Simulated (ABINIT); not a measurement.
# Quasiparticle gap of TlBr (Pm-3m) in ABINIT

Wanted: ground state, empty states, screening and self-energy for TlBr (Pm-3m).

Method: PBE and many-body steps on it, plane waves, in ABINIT 10.8.3.

This is a report of a sequence of runs, with most program output left out.

## (1) Starting point

The structure is cubic, space group Pm-3m (No. 221). Conventional cell: a = 3.980 Å, b = 3.980 Å, c = 3.980 Å, α = 90.00°, β = 90.00°, γ = 90.00°. Nearest to Tl lie 8 Br at 3.45 Å. Br has 8 Tl at 3.45 Å nearest. Farther neighbours and most contacts between anions are not listed.

Structure file:

```cif
data_structure
_symmetry_space_group_name_H-M 'P 1'
_symmetry_Int_Tables_number 1
_cell_length_a 3.9800
_cell_length_b 3.9800
_cell_length_c 3.9800
_cell_angle_alpha 90.000
_cell_angle_beta 90.000
_cell_angle_gamma 90.000
_cell_volume 63.04
loop_
_atom_site_label
_atom_site_type_symbol
_atom_site_fract_x
_atom_site_fract_y
_atom_site_fract_z
_atom_site_occupancy
Tl1 Tl 0.00000 0.00000 0.00000 1
Br2 Br 0.50000 0.50000 0.50000 1
```

The cell and positions come from the Crystallography Open Database and are kept as given unless a step says otherwise. Spin-orbit coupling is left out unless a step names it.

## (2) Ground state

This step: ABINIT 10.8.3; DFT, PBE, plane waves, norm-conserving pseudopotentials.

The ground-state density comes first.

Contents of run.abi:

```
acell 3*1.0 Angstrom
rprim 
  3.980000000000 0.000000000000 0.000000000000
  0.000000000000 3.980000000000 0.000000000000
  0.000000000000 0.000000000000 3.980000000000
ntypat 2
znucl 81 35
natom 2
typat 1 2
xred 
  0.000000000000 0.000000000000 0.000000000000
  0.500000000000 0.500000000000 0.500000000000
pp_dirpath "pseudos"
pseudos "Tl.upf, Br.upf"
ecut 34
ngkpt 6 6 6
nshiftk 1
shiftk 0 0 0
kptopt 1
chksymbreak 0
nband 24
occopt 1
tolvrs 1e-10
nstep 60
prtwf 0
optforces 0
optstress 0
indata_prefix "in"
outdata_prefix "out"
tmpdata_prefix "tmp"
```

The run is started by

```
$ OMP_NUM_THREADS=1 mpirun -n 4 abinit run.abi > log
```

Wall time 22 s (4 MPI ranks of Intel Xeon Platinum 8375C at 2.90GHz (Ice Lake), shared host); peak memory 0.34 GiB; 88 s of CPU time.

This step gave:

- total energy: -8884.3398 eV
- gap: 1.863 eV
- k of the valence top: 0.5, 0, 0
- k of the conduction bottom: 0.5, 0, 0
- least direct gap: 1.863 eV

The gap is direct, at (0.500, 0.000, 0.000).

## (3) Bands along the symmetry lines

Levels along a band path, at the cheap level, show where the edges lie and whether the meshes to come will hold them.

Contents of run.abi:

```
acell 3*1.0 Angstrom
rprim 
  3.980000000000 0.000000000000 0.000000000000
  0.000000000000 3.980000000000 0.000000000000
  0.000000000000 0.000000000000 3.980000000000
ntypat 2
znucl 81 35
natom 2
typat 1 2
xred 
  0.000000000000 0.000000000000 0.000000000000
  0.500000000000 0.500000000000 0.500000000000
pp_dirpath "pseudos"
pseudos "Tl.upf, Br.upf"
ecut 34
iscf -2
irdden 1
kptopt 0
nkpt 50
kpt 
  0.00000000 0.00000000 0.00000000
  0.00000000 0.06250000 0.00000000
  0.00000000 0.12500000 0.00000000
  0.00000000 0.18750000 0.00000000
  0.00000000 0.25000000 0.00000000
  0.00000000 0.31250000 0.00000000
  0.00000000 0.37500000 0.00000000
  0.00000000 0.43750000 0.00000000
  0.00000000 0.50000000 0.00000000
  0.06250000 0.50000000 0.00000000
  0.12500000 0.50000000 0.00000000
  0.18750000 0.50000000 0.00000000
  0.25000000 0.50000000 0.00000000
  0.31250000 0.50000000 0.00000000
  0.37500000 0.50000000 0.00000000
  0.43750000 0.50000000 0.00000000
  0.50000000 0.50000000 0.00000000
  0.43750000 0.43750000 0.00000000
  0.37500000 0.37500000 0.00000000
  0.31250000 0.31250000 0.00000000
  0.25000000 0.25000000 0.00000000
  0.18750000 0.18750000 0.00000000
  0.12500000 0.12500000 0.00000000
  0.06250000 0.06250000 0.00000000
  0.00000000 0.00000000 0.00000000
  0.06250000 0.06250000 0.06250000
  0.12500000 0.12500000 0.12500000
  0.18750000 0.18750000 0.18750000
  0.25000000 0.25000000 0.25000000
  0.31250000 0.31250000 0.31250000
  0.37500000 0.37500000 0.37500000
  0.43750000 0.43750000 0.43750000
  0.50000000 0.50000000 0.50000000
  0.43750000 0.50000000 0.43750000
  0.37500000 0.50000000 0.37500000
  0.31250000 0.50000000 0.31250000
  0.25000000 0.50000000 0.25000000
  0.18750000 0.50000000 0.18750000
  0.12500000 0.50000000 0.12500000
  0.06250000 0.50000000 0.06250000
  0.00000000 0.50000000 0.00000000
  0.50000000 0.50000000 0.50000000
  0.50000000 0.50000000 0.43750000
  0.50000000 0.50000000 0.37500000
  0.50000000 0.50000000 0.31250000
  0.50000000 0.50000000 0.25000000
  0.50000000 0.50000000 0.18750000
  0.50000000 0.50000000 0.12500000
  0.50000000 0.50000000 0.06250000
  0.50000000 0.50000000 0.00000000
istwfk *1
nband 26
nbdbuf 2
tolwfr 1e-08
nstep 40
prtwf 0
prtvol 0
indata_prefix "in"
outdata_prefix "out"
tmpdata_prefix "tmp"
```

It took 26 s on 4 MPI ranks; peak memory 0.36 GiB; 1.7 min of CPU time.

This step gave:

```yaml
gap: 1.863 eV
k_of_the_valence_top: 0, 0.5, 0
k_of_the_conduction_bottom: 0, 0.5, 0
least_direct_gap: 1.863 eV
```

The gap is 1.863 eV, as in the run before at this level.

The electronic bands at the labelled points (eV, zero at the top of the highest filled band):

| point | band 16 | band 17 | band 18 | band 19 | band 20 | band 21 | band 22 | band 23 |
| --- | --- | --- | --- | --- | --- | --- | --- | --- |
| Γ | -4.65 | -1.30 | -1.30 | -1.30 | 7.02 | 7.02 | 7.23 | 7.23 |
| halfway | -5.10 | -1.07 | -1.07 | -0.92 | 4.08 | 6.49 | 6.49 | 7.40 |
| X | -5.53 | -0.80 | -0.80 | 0.00 | 1.86 | 5.77 | 5.77 | 8.02 |
| halfway | -4.99 | -2.10 | -1.12 | -0.76 | 3.40 | 5.11 | 6.39 | 8.68 |
| M | -3.75 | -2.93 | -2.93 | -0.72 | 4.87 | 4.87 | 7.39 | 7.70 |
| halfway | -4.98 | -2.18 | -0.92 | -0.37 | 3.63 | 5.45 | 6.50 | 8.65 |
| Γ | -4.65 | -1.30 | -1.30 | -1.30 | 7.02 | 7.02 | 7.23 | 7.23 |
| halfway | -4.73 | -1.84 | -1.84 | -0.57 | 4.45 | 4.45 | 4.91 | 9.99 |
| R | -2.75 | -1.92 | -1.92 | -1.92 | 2.15 | 2.15 | 2.15 | 12.81 |
| halfway | -4.47 | -2.07 | -1.43 | -1.39 | 3.49 | 3.64 | 5.83 | 9.76 |
| X | -5.53 | -0.80 | -0.80 | 0.00 | 1.86 | 5.77 | 5.77 | 8.02 |
| jump to R | -2.75 | -1.92 | -1.92 | -1.92 | 2.15 | 2.15 | 2.15 | 12.81 |
| halfway | -3.34 | -2.49 | -2.49 | -1.38 | 3.42 | 3.42 | 4.13 | 9.71 |
| M | -3.75 | -2.93 | -2.93 | -0.72 | 4.87 | 4.87 | 7.39 | 7.70 |

## (4) Empty states on the mesh, 4×4×4 mesh, 170 bands

The sums over transitions need many empty states on a uniform mesh; this step solves for them.

Contents of run.abi:

```
acell 3*1.0 Angstrom
rprim 
  3.980000000000 0.000000000000 0.000000000000
  0.000000000000 3.980000000000 0.000000000000
  0.000000000000 0.000000000000 3.980000000000
ntypat 2
znucl 81 35
natom 2
typat 1 2
xred 
  0.000000000000 0.000000000000 0.000000000000
  0.500000000000 0.500000000000 0.500000000000
pp_dirpath "pseudos"
pseudos "Tl.upf, Br.upf"
ecut 34
ngkpt 4 4 4
nshiftk 1
shiftk 0 0 0
kptopt 1
chksymbreak 0
irdden 1
istwfk *1
nband 170
prtvol 0
optdriver 6
gwr_task "HDIAGO"
paral_kgb 0
occopt 1
indata_prefix "in"
outdata_prefix "out"
tmpdata_prefix "tmp"
```

It took 1.8 min on 4 MPI ranks; peak memory 3.7 GiB.

This step gave:

- gap: 1.862 eV
- k of the valence top: 0.5, 0, 0
- k of the conduction bottom: 0.5, 0, 0
- least direct gap: 1.862 eV
- k points computed: 10
- lowest point of the top converged band, above the valence top: 91.5105 eV

On this mesh the gap is 1.862 eV.

## (5) Screening, 4×4×4 mesh, 162 bands, screening to 163.3 eV

The RPA dielectric matrix is built and inverted for each q.

This step: RPA screening on PBE, plane waves, norm-conserving pseudopotentials.

Changes to run.abi since step 4:

```diff
@@ -20,10 +20,11 @@
 chksymbreak 0
-irdden 1
 istwfk *1
-nband 170
-prtvol 0
-optdriver 6
-gwr_task "HDIAGO"
-paral_kgb 0
 occopt 1
+irdwfk 1
+optdriver 3
+nband 162
+ecuteps 6
+inclvkb 2
+awtr 1
+symchi 1
 indata_prefix "in"
```

It took 85 s on 4 MPI ranks; peak memory 1.2 GiB.

Numbers from this step:

* ε∞ with local fields, on this mesh, along the program's q direction: 6.522
* the same without local fields: 7.546
* plasma frequency: 28.83 eV
* plane waves in the screening matrix: 305

Local fields lower ε∞ by 14 %. On a Γ-centred mesh this coarse the value itself is usually too large, while a short band sum pulls it down.

## (6) Self-energy, 4×4×4 mesh, 162 bands, screening to 163.3 eV

The self-energy is evaluated for the states that the input lists, and the levels follow from it, in one-shot runs by the linearised quasiparticle equation.

This step: G0W0 on PBE, plane waves, norm-conserving pseudopotentials.

Changes to run.abi since step 5:

```diff
@@ -23,8 +23,17 @@
 irdwfk 1
-optdriver 3
+optdriver 4
 nband 162
+gwcalctyp 0
+ecutsigx 34
+symsigma 1
+nkptgw 2
+kptgw 
+  0.5000000000 0.0000000000 0.0000000000
+  0.0000000000 0.0000000000 0.0000000000
+bdgw 
+  17 22
+  17 21
 ecuteps 6
-inclvkb 2
-awtr 1
-symchi 1
+irdscr 1
+ppmodel 1
 indata_prefix "in"
```

It took 29 s on 4 MPI ranks; peak memory 1.2 GiB; 1.9 min of CPU time.

Numbers from this step:

```
G0W0 gap on the points computed              : 3.449 eV
starting gap on the mesh                     : 1.862 eV
k of the valence top                         : 0.5, 0, 0
k of the conduction bottom                   : 0.5, 0, 0
Z at the valence top                         : 0.807
Z at the conduction bottom                   : 0.832
least direct G0W0 gap on the computed points : 3.449 eV
```

The gap on the mesh goes from 1.86 eV to 3.45 eV, a correction of +1.59 eV.

Limits: finite bands, cutoff and mesh; no spin-orbit coupling; coarse k mesh. v1 is the top filled band, c1 the lowest empty one. Levels before and after the correction, in eV, zero at the valence-band top of each column:

|  | conduction bottom | valence top |
| --- | --- | --- |
| Kohn-Sham | 1.86 | 0.00 |
| G0W0 | 3.45 | 0.00 |

|  | level | energy (eV) |
| --- | --- | --- |
| Kohn-Sham | (0.5 0 0) v3-v2 | -0.802 |
| Kohn-Sham | (0.5 0 0) v1 | 0.000 |
| Kohn-Sham | (0.5 0 0) c1 | 1.862 |
| Kohn-Sham | (0.5 0 0) c2-c3 | 5.772 |
| G0W0 | (0.5 0 0) v3-v2 | -1.136 |
| G0W0 | (0.5 0 0) v1 | 0.000 |
| G0W0 | (0.5 0 0) c1 | 3.449 |
| G0W0 | (0.5 0 0) c2-c3 | 7.782 |

## (7) Where the time went

Times are wall times on 4 MPI ranks of Intel Xeon Platinum 8375C at 2.90GHz (Ice Lake), shared host, good to a factor of about two.

| step | time | share | memory (GiB) |
| --- | --- | --- | --- |
| ground state | 22 s | 8 % | 0.34 |
| bands along the symmetry lines | 26 s | 10 % | 0.36 |
| empty states on the mesh | 1.8 min | 40 % | 3.7 |
| screening | 85 s | 32 % | 1.2 |
| self-energy | 29 s | 11 % | 1.2 |

## (8) What came out

| Item | Value |
| --- | --- |
| PBE gap | 1.86 eV, direct |
| G0W0 gap on the mesh | 3.45 eV |
| GW settings | 4×4×4 mesh, 162 bands, screening to 163.3 eV, Godby-Needs plasmon pole |
| known limits | not at the basis limit; no spin-orbit coupling; coarse k mesh |

In words: G0W0 moves the gap on the mesh from 1.86 eV to 3.45 eV (+1.59 eV), with Z of 0.81 and 0.83 at the edges. Local fields lower the RPA ε∞ on this mesh from 7.55 to 6.52; a Γ-centred mesh this coarse tends to raise both, most where the direct gap is narrow, while a short band sum lowers them. Only 2 of the mesh's irreducible points were corrected, so a valley elsewhere could overtake. Bands and cutoff are finite, so the gap is not at the basis limit. The miss can reach some tenths of an eV and take either sign; the mesh is an error of its own. In the G0W0 run levels were corrected at 2 k points alone, so a gap called «on the mesh» is the least over those, and an edge elsewhere would be missed. The 4×4×4 mesh is coarse for this cell, which bears on the long-range parts of exchange and screening. Where an edge is built on 6p states of lead, bismuth or thallium, scalar-relativistic gaps usually stand too wide, by a few tenths to over one eV. The many-body steps are scalar-relativistic: spin-orbit coupling is not in them.

[Paths, hosts, dates, memory and timing lines, banners, echoed tables and standing remarks are left out of the program output.]

[Logs are printed without paths, hosts, clocks, repeated set-up lines and the standing remarks that a program may print on its own settings, such as how far it seeks lower states.]

[Runs of the session that timed out or met a known fault of the program may be left out.]

[Hosts, paths, dates, database ids (printed as entryN), source tags and the programs' standing remarks are cut or masked in the printed files.]

[G0W0 gaps are taken among the corrected bands and points alone; a level outside them can change the order at an edge.]

[Where the unnamed code stands beside ABINIT at settings called matched, ABINIT's density can come from a denser mesh and the files from another edition; pairs whose starting gaps differed by over 0.03 eV were left out, so agreement reads better than it is.]
